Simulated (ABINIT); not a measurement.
# In2S3 (R-3c): G0W0 with ABINIT, start to end, part 3 of 3

How does a plane-wave GW calculation on In2S3 (R-3c) run from the first input to the gap?

ABINIT 10.8.3; PBEsol and many-body steps on it, plane waves. Known limits of the many-body steps: not at the basis limit; mesh may overstate the screening; no spin-orbit coupling; coarse k mesh.

So far. Step 4 (Empty states on the mesh, 2×2×2 mesh, 288 bands): On this mesh the gap is 0.622 eV. The earlier step found 0.481 eV, so this mesh misses an edge. Step 5 (Screening, 2×2×2 mesh, 262 bands, screening to 106.1 eV): Local fields lower ε∞ by 5 %. On a Γ-centred mesh this coarse the value itself is usually too large, while a short band sum pulls it down.

### 6. Self-energy, 2×2×2 mesh, 262 bands, screening to 106.1 eV

The self-energy is evaluated for the states that the input lists, and the levels follow from it, in one-shot runs by the linearised quasiparticle equation.

This step: G0W0 on PBEsol, plane waves, norm-conserving pseudopotentials.

File run.abi:

```
acell 3*1.0 Angstrom
rprim 
  3.280500000020 1.893997558088 5.856666666700
  -3.280500000020 1.893997558088 5.856666666700
  0.000000000000 -3.787995116177 5.856666666700
ntypat 2
znucl 49 16
natom 10
typat 1 1 1 1 2 2 2 2 2 2
xred 
  0.355000000000 0.355000000000 0.355000000000
  0.145000000000 0.145000000000 0.145000000000
  0.645000000000 0.645000000000 0.645000000000
  0.855000000000 0.855000000000 0.855000000000
  0.560000000000 0.940000000000 0.250000000000
  0.250000000000 0.560000000000 0.940000000000
  0.940000000000 0.250000000000 0.560000000000
  0.440000000000 0.060000000000 0.750000000000
  0.750000000000 0.440000000000 0.060000000000
  0.060000000000 0.750000000000 0.440000000000
pp_dirpath "pseudos"
pseudos "In.upf, S.upf"
ecut 33
ngkpt 2 2 2
nshiftk 1
shiftk 0 0 0
kptopt 1
chksymbreak 0
istwfk *1
occopt 1
irdwfk 1
optdriver 4
nband 262
gwcalctyp 0
ecutsigx 33
symsigma 1
nkptgw 2
kptgw 
  0.5000000000 0.0000000000 0.0000000000
  0.0000000000 0.0000000000 0.0000000000
bdgw 
  59 62
  59 62
ecuteps 3.9
irdscr 1
ppmodel 1
indata_prefix "in"
outdata_prefix "out"
tmpdata_prefix "tmp"
```

Started as:

```
$ OMP_NUM_THREADS=1 mpirun -n 8 abinit run.abi > log
```

Numbers of over 12 decimals in the logs are rounded to 6 here.

What it wrote:

```text
.Version 10.8.3 of ABINIT. v10.8.2 released Aug 2026.

 Symmetries : space group R-3 c (#167); Bravais hR (rhombohedral)
[... echo of the input left out ...]
== DATASET  1 ==================================================================
-   mpi_nproc: 8, omp_nthreads: 1 (-1 if OMP is not activated)

--- !DatasetInfo
iteration_state: {dtset: 1, }
dimensions: {natom: 10, nkpt: 4, mband: 262, nsppol: 1, nspinor: 1, nspden: 1, mpw: 13350, }
cutoff_energies: {ecut:  33.0, pawecutdg:  -1.0, }
electrons: {nelect:   1.20000000E+02, charge:   0.00000000E+00, occopt:   1.00000000E+00, tsmear:   1.00000000E-02, }

 SIGMA: Calculation of the GW corrections

 Based on a program developped by R.W. Godby, V. Olevano, G. Onida, and L. Reining.
 Incorporated in ABINIT by V. Olevano, G.-M. Rignanese, and M. Torrent.
.Using double precision arithmetic ; gwpc =  8

[... cell and pseudopotentials left out ...]
--------------------------------------------------------------------------------

 ==== K-mesh for the wavefunctions ====
 Number of points in the irreducible wedge :     4
[... list of points left out ...]
 Together with 12 symmetry operations and time-reversal symmetry
 yields     8 points in the full Brillouin Zone.

 ==== Q-mesh for screening function ====
 Number of points in the irreducible wedge :     4
[... list of points left out ...]
 Together with 12 symmetry operations and time-reversal symmetry
 yields     8 points in the full Brillouin Zone.

 vcoul_init : cutoff-mode = AUXILIARY_FUNCTION
 q-points for optical limit:   1
     1)      0.000010    0.000020    0.000030
 setmesh: FFT mesh size selected  =    72x   72x   72
          total number of points  =       373248

 Number of electrons calculated from density =  120.0000; Expected =  120.0000
 average of density, n =  0.081445
 r_s =    1.4311
 omega_plasma =   27.5288 [eV]

 === KS Band Gaps ===
  >>>> For spin  1
   Minimum direct gap =   0.6976 [eV], located at k-point      :   0.0000  0.0000  0.0000
   Fundamental gap    =   0.6219 [eV], Top of valence bands at :   0.5000  0.0000  0.0000
                                       Bottom of conduction at :   0.0000  0.0000  0.0000
 SIGMA fundamental parameters:
 PLASMON POLE MODEL  1
 number of plane-waves for SigmaX                13277
 number of plane-waves for SigmaC and W            549
 number of plane-waves for wavefunctions         13277
 number of bands                                   262
 number of independent spin polarizations            1
 number of spinorial components                      1
 number of k-points in IBZ                           4
 number of q-points in IBZ                           4
 number of symmetry operations                      12
 number of k-points in BZ                            8
 number of q-points in BZ                            8
 number of frequencies for dSigma/dE                 9
 frequency step for dSigma/dE [eV]                0.25
 number of omega for Sigma on real axis              0
 max omega for Sigma on real axis  [eV]           0.00
 zcut for avoiding poles [eV]                     0.10

 EPSILON^-1 parameters (SCR file):
 dimension of the eps^-1 matrix on file            549
 dimension of the eps^-1 matrix used               549
 number of plane-waves for wavefunctions         13277
 number of bands                                   262
 number of q-points in IBZ                           4
 number of frequencies                               2
 number of real frequencies                          1
 number of imag frequencies                          1

 matrix elements of self-energy operator (all in [eV])

 Perturbative Calculation

--- !SelfEnergy_ee
iteration_state: {dtset: 1, }
kpoint     : [   0.500,    0.000,    0.000, ]
spin       : 1
KS_gap     :    2.403
QP_gap     :    3.190
Delta_QP_KS:    0.787
data: !SigmaeeData |
     Band     E0 <VxcDFT>   SigX SigC(E0)      Z dSigC/dE  Sig(E)    E-E0       E
       59   4.609 -13.432 -15.824   2.283   0.774  -0.292 -13.516  -0.085   4.524
       60   4.609 -13.432 -15.824   2.283   0.774  -0.292 -13.516  -0.085   4.524
       61   7.012 -12.716  -8.745  -3.091   0.798  -0.252 -12.013   0.702   7.715
       62   7.012 -12.716  -8.745  -3.091   0.798  -0.252 -12.013   0.702   7.715

--- !SelfEnergy_ee
iteration_state: {dtset: 1, }
kpoint     : [   0.000,    0.000,    0.000, ]
spin       : 1
KS_gap     :    0.698
QP_gap     :    1.676
Delta_QP_KS:    0.978
data: !SigmaeeData |
     Band     E0 <VxcDFT>   SigX SigC(E0)      Z dSigC/dE  Sig(E)    E-E0       E
       59   4.533 -13.218 -15.668   2.331   0.773  -0.294 -13.310  -0.092   4.441
       60   4.533 -13.218 -15.668   2.331   0.773  -0.294 -13.310  -0.092   4.441
       61   5.231 -13.694  -9.497  -3.093   0.803  -0.246 -12.808   0.886   6.117
       62   6.999 -12.982  -9.267  -2.885   0.792  -0.262 -12.324   0.657   7.656

== END DATASET(S) ==============================================================
================================================================================

 -outvars: echo values of variables after computation  --------
           etotal      0.0000000000E+00
            nband         262
             nkpt           4
          spgroup         167
 [... the other variables as echoed above ...]

 Calculation completed.
```

The job ended after 16 s (8 MPI ranks of AMD EPYC 9R45, shared host; peak memory 3.8 GiB; 2.1 min of CPU time).

This step gave:

```yaml
g0w0_gap_on_the_points_computed: 1.593 eV
starting_gap_on_the_mesh: 0.6218 eV
k_of_the_valence_top: 0.5, 0, 0
k_of_the_conduction_bottom: 0, 0, 0
z_at_the_valence_top: 0.774
z_at_the_conduction_bottom: 0.803
least_direct_g0w0_gap_on_the_computed_points: 1.676 eV
```

The gap on the mesh goes from 0.62 eV to 1.59 eV, a correction of +0.97 eV. The start differs from the 0.48 eV found before because the two sample other k points.

Limits: finite bands, cutoff and mesh; no spin-orbit coupling; coarse k mesh. v1 is the top filled band, c1 the lowest empty one. Levels before and after the correction, in eV, zero at the valence-band top of each column:

|  | conduction bottom | valence top |
| --- | --- | --- |
| Kohn-Sham | 0.62 | 0.00 |
| G0W0 | 1.59 | 0.00 |

|  | level | energy (eV) |
| --- | --- | --- |
| Kohn-Sham | (0.5 0 0) v2-v1 | 0.000 |
| Kohn-Sham | (0.5 0 0) c1-c2 | 2.403 |
| Kohn-Sham | Γ v2-v1 | -0.076 |
| Kohn-Sham | Γ c1 | 0.622 |
| Kohn-Sham | Γ c2 | 2.390 |
| G0W0 | (0.5 0 0) v2-v1 | 0.000 |
| G0W0 | (0.5 0 0) c1-c2 | 3.191 |
| G0W0 | Γ v2-v1 | -0.083 |
| G0W0 | Γ c1 | 1.593 |
| G0W0 | Γ c2 | 3.132 |

### 7. Where the time went

Times are wall times on 8 MPI ranks of AMD EPYC 9R45, shared host, good to a factor of about two.

| step | time | share | memory (GiB) |
| --- | --- | --- | --- |
| ground state | 87 s | 19 % | 1.4 |
| bands along the symmetry lines | 88 s | 19 % | 1.3 |
| empty states on the mesh | 2.8 min | 37 % | 1.1 |
| screening | 99 s | 22 % | 7.0 |
| self-energy | 16 s | 4 % | 3.8 |

### 8. What came out

```yaml
pbesol_gap: 0.46 eV, indirect
g0w0_gap_on_the_mesh: 1.59 eV
g0w0_gap_over_the_zone_rigid_shift: 1.43 eV
gw_settings: 2×2×2 mesh, 262 bands, screening to 106.1 eV, Godby-Needs plasmon pole
known_limits: not at the basis limit; mesh may overstate the screening; no spin-orbit coupling; coarse k mesh
```

What this shows: G0W0 moves the gap on the mesh from 0.62 eV to 1.59 eV (+0.97 eV), with Z of 0.77 and 0.80 at the edges. The mesh misses the band edges by 0.16 eV in all; a rigid shift gives 1.43 eV for the zone. Local fields lower the RPA ε∞ on this mesh from 43.59 to 41.43; a Γ-centred mesh this coarse tends to raise both, most where the direct gap is narrow, while a short band sum lowers them. Only 2 of the mesh's irreducible points were corrected, so a valley elsewhere could overtake. The dearest step here is «empty states on the mesh». Bands and cutoff are finite, so the gap is not at the basis limit. The miss can reach some tenths of an eV and take either sign; the mesh is an error of its own. In the G0W0 run levels were corrected at 2 k points alone, so a gap called «on the mesh» is the least over those, and an edge elsewhere would be missed. A denser mesh or path gives a starting gap of 0.46 eV: the GW mesh misses a band edge, so its gaps are not the fundamental one. The 2×2×2 mesh is coarse for this cell, which bears on the long-range parts of exchange and screening. The RPA ε∞ on this mesh reaches over 25; with a narrow direct gap a coarse mesh can overstate it, and the correction is then too small. The many-body steps are scalar-relativistic: spin-orbit coupling is not in them.

[Paths, hosts, dates, memory and timing lines, banners, echoed tables and standing remarks are left out of the program output.]

[Logs are printed without paths, hosts, clocks, repeated set-up lines and the standing remarks that a program may print on its own settings, such as how far it seeks lower states.]

[Runs of the session that timed out or met a known fault of the program may be left out.]

[Hosts, paths, dates, database ids (printed as entryN), source tags and the programs' standing remarks are cut or masked in the printed files.]

[G0W0 gaps are taken among the corrected bands and points alone; a level outside them can change the order at an edge.]

[Where the unnamed code stands beside ABINIT at settings called matched, ABINIT's density can come from a denser mesh and the files from another edition; pairs whose starting gaps differed by over 0.03 eV were left out, so agreement reads better than it is.]
